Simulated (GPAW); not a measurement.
# Near-edge structure at the N K edge of N on a B site in Be2B, part 3 of 3

What would an atomic-resolution core-loss or X-ray measurement see at and around this defect? System: N on a B site in Be2B.

GPAW 26.7.0; X-ray absorption from dipole matrix elements to empty bands, plane-wave PAW LDA.

So far. Step 7 (Spectrum with XCH, Be atom 14): Main maxima below 22 eV (height): 2.4 eV (0.73), 4.2 eV (3.19) and 12.8 eV (1.40).  Step 7 (Spectrum with XCH, Be atom 14): The total-energy difference is 114.15 eV. One term is added: -4.44 eV, since the hole is spin-paired here and a spin-polarised one costs that much less in the free atom (computed apart). The photon energy is then 109.71 eV. The tabulated edge of the element is 111.5 eV.

### 8. Spectrum with XCH, Be atom 24

The holes are 6.6 Å apart. The excited electron is kept in the cell, where it fills the lowest empty states and screens the hole. After the field has converged, empty bands are computed with the density fixed and the dipole matrix elements are summed.

The absorber has 1 B at 2.00 Å, 3 B at 2.03 Å, 3 Be at 2.31 Å and 3 Be at 2.35 Å (10-fold; 3.9 Å from the defect atom).

File xas.py:

```python
import numpy as np
from ase import Atoms
from ase.parallel import parprint, paropen
from gpaw import GPAW, PW, FermiDirac, Mixer, MixerDif, setup_paths
from gpaw.test import gen
setup_paths.insert(0, '.')
gen('Be', name='fch1s', xcname='LDA', corehole=(1, 0, 1), write_xml=True)
from gpaw.mpi import world
world.barrier()

atoms = Atoms('NB7Be16',
    cell=[[0, 4.67, 4.67],
     [4.67, 0, 4.67],
     [4.67, 4.67, 0]],
    scaled_positions=[[0, 0, 0],
     [0, 0, 0.5],
     [0, 0.5, 0],
     [0.5, 0, 0],
     [0, 0.5, 0.5],
     [0.5, 0, 0.5],
     [0.5, 0.5, 0],
     [0.5, 0.5, 0.5],
     [0.3762045, 0.3762045, 0.3762045],
     [0.3762045, 0.3762045, 0.8713864],
     [0.3762045, 0.8713864, 0.3762045],
     [0.8713864, 0.3762045, 0.3762045],
     [0.3737219, 0.875426, 0.875426],
     [0.875426, 0.3737219, 0.875426],
     [0.875426, 0.875426, 0.3737219],
     [0.875426, 0.875426, 0.875426],
     [0.124574, 0.124574, 0.124574],
     [0.124574, 0.124574, 0.6262781],
     [0.124574, 0.6262781, 0.124574],
     [0.6262781, 0.124574, 0.124574],
     [0.1286136, 0.6237955, 0.6237955],
     [0.6237955, 0.1286136, 0.6237955],
     [0.6237955, 0.6237955, 0.1286136],
     [0.6237955, 0.6237955, 0.6237955]],
    pbc=True)
atoms.calc = calc = GPAW(legacy_gpaw=True, mode=PW(450, force_complex_dtype=True), xc='LDA', setups={23: 'fch1s'},
    kpts={'size': (4, 4, 4), 'gamma': True}, occupations=FermiDirac(0.1),
    charge=-1, mixer=Mixer(0.1, 5, 50), maxiter=150,
    convergence={'density': 0.0001, 'eigenstates': 1e-6}, txt='scf.txt')
energy = atoms.get_potential_energy() + calc.get_reference_energy()
ef = calc.get_fermi_level()
out = dict(energy=energy, fermi=ef, forces=atoms.get_forces().tolist())
parprint(f'all-electron energy {energy:.4f} eV, Fermi level {ef:.4f} eV')
ev = np.array([[calc.get_eigenvalues(k, s) for k in range(len(calc.get_ibz_k_points()))] for s in range(calc.get_number_of_spins())])
out['homo'], out['lumo'], out['counts'] = ev[ev < ef].max(), ev[ev > ef].min(), sorted(set((ev < ef).sum((0, 2)).tolist()))
out['filled'] = (ev[:, 0] < ef).sum(1).tolist()

from ase.units import Ha
from gpaw.xas import dipole_matrix_elements
nb = int(calc.get_number_of_electrons() / 2) + 97
top, nb = nb, nb + 8 + nb // 12
nscf = calc.fixed_density(kpts={'size': (6, 6, 6), 'gamma': True}, nbands=nb,
    convergence={'bands': top, 'eigenstates': 5e-3}, maxiter=60, txt='nscf.txt')
cell = atoms.cell.array
ops = [cell.T @ U.T @ np.linalg.inv(cell.T) for U in nscf.wfs.kd.symmetry.op_scc]
E = np.arange(-6, 28, 0.1)
fwhm = np.interp(E, [4, 25], [0.9, 3.5])
Y, X, zero, highest = 0, 0, 1e9, 1e9
for spin in range(nscf.get_number_of_spins()):
    wfs = nscf.wfs
    mine = wfs.bd.get_slice()  # this rank's bands
    A = dipole_matrix_elements(wfs.setups[23])
    eps = np.zeros((wfs.kd.nibzkpts, nb))
    d = np.zeros((3, A.shape[1], wfs.kd.nibzkpts, nb), complex)
    for kpt in wfs.kpt_u:
        if kpt.s == spin and 23 in kpt.P_ani:
            eps[kpt.k, mine] = kpt.eps_n * Ha
            d[:, :, kpt.k, mine] = (kpt.weight * wfs.nspins / 2) ** 0.5 * np.inner(A, kpt.P_ani[23])
    world.sum(eps)
    world.sum(d)
    T = np.einsum('amkn,bmkn->abkn', d, d.conj()).real
    T = sum(np.einsum('ai,ijkn,bj->abkn', R, T, R) for R in ops) / len(ops)
    empty = eps > ef
    zero, highest = min(zero, eps[empty].min()), min(highest, eps[:, top - 1].min())
    lines = [(eps, T, empty)] if spin == 0 else lines + [(eps, T, empty)]
for eps, T, empty in lines:
    f = np.einsum('aakn->akn', T).reshape(3, -1)
    x = eps.ravel() - zero
    w = np.interp(x, E, fwhm) / 2.35482
    g = np.exp(-0.5 * ((E[:, None] - x) / w) ** 2) / (w * (2 * np.pi) ** 0.5)
    Y = Y + (f * empty.ravel()) @ g.T
    X = X + (f * ~empty.ravel()) @ g.T
out.update(E=E.round(2).tolist(), xas=Y.tolist(), xes=X.tolist(), zero=zero, valid=highest - zero, nk=len(eps), nb=nb)
for i in range(0, len(E), 10):
    parprint(f'{E[i]:7.2f}', *(f'{v:10.3e}' for v in Y[:, i]))
import json
with paropen('out.json', 'w') as f:
    json.dump(out, f)
```

Launch:

```console
$ OMP_NUM_THREADS=1 mpirun -n 4 gpaw python xas.py
```

Numbers of over 12 decimals in the logs are rounded to 6 here.

The log of the run:

```text
Input parameters:
  charge: -1
  convergence: {density: 0.0001,
                eigenstates: 1e-06}
  kpts: {gamma: True,
         size: (4, 4, 4)}
  maxiter: 150
  mixer: {backend: pulay,
          beta: 0.1,
          method: separate,
          nmaxold: 5,
          weight: 50}
  mode: {ecut: 450.000000,
         force_complex_dtype: True,
         name: pw}
  occupations: {fixmagmom: False,
[...]
*p    :     0.479816
*d    :     0.000000
--------------------------------

Diagonalizing with gridspacing h=0.050

state   all-electron     PAW
-------------------------------
2s:      -0.657310    -0.657497
2p:      -0.520184    -0.520683
*d:                   -0.085123
*f:                   -0.016603
-------------------------------
all-electron energy -12413.8703 eV, Fermi level 5.8484 eV
[...]
26.00  3.203e-04  3.203e-04  3.203e-04
  27.00  2.863e-04  2.863e-04  2.863e-04
[key lines of the parts left out:]
Converged after 18 iterations.
Dipole moment: (0.195428, 0.195428, 0.195428) |e|*Ang
Free energy:   -140.494439
Fermi level: 5.84837
```

Elapsed: 64 s, on 4 MPI ranks of AMD EPYC 9R45, shared host; peak memory 0.5 GiB; 4.3 min of CPU time.

The Be K spectrum, Be atom 24, excited-electron core hole (neutral cell) (energy from the lowest empty level; intensity scaled to a mean of 1 over the first 20 eV):

| E (eV) | intensity |
| --- | --- |
| -2.00 | 0.00 |
| -1.25 | 0.00 |
| -0.50 | 0.03 |
| 0.25 | 0.22 |
| 1.00 | 0.21 |
| 1.75 | 0.09 |
| 2.50 | 0.06 |
| 3.25 | 0.34 |
| 4.00 | 2.00 |
| 4.75 | 2.54 |
| 5.50 | 1.65 |
| 6.25 | 1.22 |
| 7.00 | 1.00 |
| 7.75 | 0.97 |
| 8.50 | 1.00 |
| 9.25 | 1.16 |
| 10.00 | 1.40 |
| 10.75 | 1.43 |
| 11.50 | 1.34 |
| 12.25 | 1.39 |
| 13.00 | 1.47 |
| 13.75 | 1.43 |
| 14.50 | 1.24 |
| 15.25 | 1.02 |
| 16.00 | 0.84 |
| 16.75 | 0.69 |
| 17.50 | 0.57 |
| 18.25 | 0.51 |
| 19.00 | 0.48 |
| 19.75 | 0.42 |
| 20.50 | 0.35 |
| 21.25 | 0.31 |
| 22.00 | 0.31 |
| 22.75 | 0.34 |

Main maxima below 22 eV (height): 0.6 eV (0.25), 4.5 eV (2.73), 10.4 eV (1.45) and 13.2 eV (1.47). 

The total-energy difference is 113.42 eV. With the free-atom term of -4.44 eV for this edge, the photon energy is 108.98 eV.

### 9. The sites side by side

| atom | surroundings | onset shift (eV) | energy of the highest intensity below 16 eV |
| --- | --- | --- | --- |
| 14 | 1 N at 2.02 Å and 3 B at 2.02 Å (tetrahedral; 2.0 Å from the defect atom) | +0.00 | 4.2 |
| 24 | 1 B at 2.00 Å, 3 B at 2.03 Å, 3 Be at 2.31 Å and 3 Be at 2.35 Å (10-fold; 3.9 Å from the defect atom) | -0.73 | 4.5 |

On one energy scale, from the first site's zero:

| E (eV) | atom 14 | atom 24 |
| --- | --- | --- |
| -2.0 | 0.00 | 0.00 |
| -1.0 | 0.00 | 0.08 |
| 0.0 | 0.15 | 0.24 |
| 1.0 | 0.28 | 0.09 |
| 2.0 | 0.62 | 0.09 |
| 3.0 | 0.67 | 1.24 |
| 4.0 | 2.99 | 2.57 |
| 5.0 | 1.60 | 1.50 |
| 6.0 | 0.99 | 1.05 |
| 7.0 | 1.07 | 0.97 |
| 8.0 | 1.13 | 1.02 |
| 9.0 | 1.16 | 1.33 |
| 10.0 | 1.27 | 1.43 |
| 11.0 | 1.21 | 1.34 |
| 12.0 | 1.31 | 1.45 |
| 13.0 | 1.40 | 1.43 |
| 14.0 | 1.19 | 1.17 |
| 15.0 | 0.88 | 0.90 |
| 16.0 | 0.64 | 0.70 |
| 17.0 | 0.47 | 0.54 |
| 18.0 | 0.39 | 0.49 |
| 19.0 | 0.38 | 0.42 |
| 20.0 | 0.35 | 0.33 |
| 21.0 | 0.31 | 0.31 |
| 22.0 | 0.30 | 0.33 |

### 10. Results

```yaml
absorber_and_edge: N K, atom 1 of the ground-state input (counted from 1)
surroundings: 8 Be at 2.02 Å (cubic; the defect atom itself)
highest_intensity_below_16_ev: 4.1 eV above the zero, height 4.89
photon_energy_of_the_zero_with_the_added_terms: 394.9 eV (raw 402.6 eV; LDA puts this hole about 4 eV below PBE, itself good to a few eV)
```

**Reading.** The N K edge of atom 1, with 8 Be at 2.02 Å (cubic; the defect atom itself), has its highest intensity of the first 16 eV at 4.1 eV above the zero, near 399 eV in photon energy (LDA puts this hole about 4 eV below PBE, itself good to a few eV), 4.9 times the mean level of the first 20 eV (Gaussian full width 0.9 eV up to 4 eV, rising linearly to 3.5 eV at 25 eV). The Be K spectra of the 2 sites differ in shape by up to 18 % r.m.s. after the best shift, and their zeros spread over 0.73 eV. In so small a cell the defects form an ordered array, and no site is far from one.

[Banner, clock and machine lines of the logs are left out without a mark of their own.]

[Logs are printed without paths, hosts, clocks, repeated set-up lines and the standing remarks that a program may print on its own settings, such as how far it seeks lower states.]

[Hosts, paths, dates, database ids (printed as entryN), source tags and the programs' standing remarks are cut or masked in the printed files.]

[Lists of maxima count a maximum above −3 eV only where it reaches 4 % of the highest in the window and stands out from its surroundings by 2 % of it (1.5 % where it reaches 55 %); shoulders and weaker maxima are passed over, and of the rest the first, up to two pre-edge ones and the few strongest are named.]
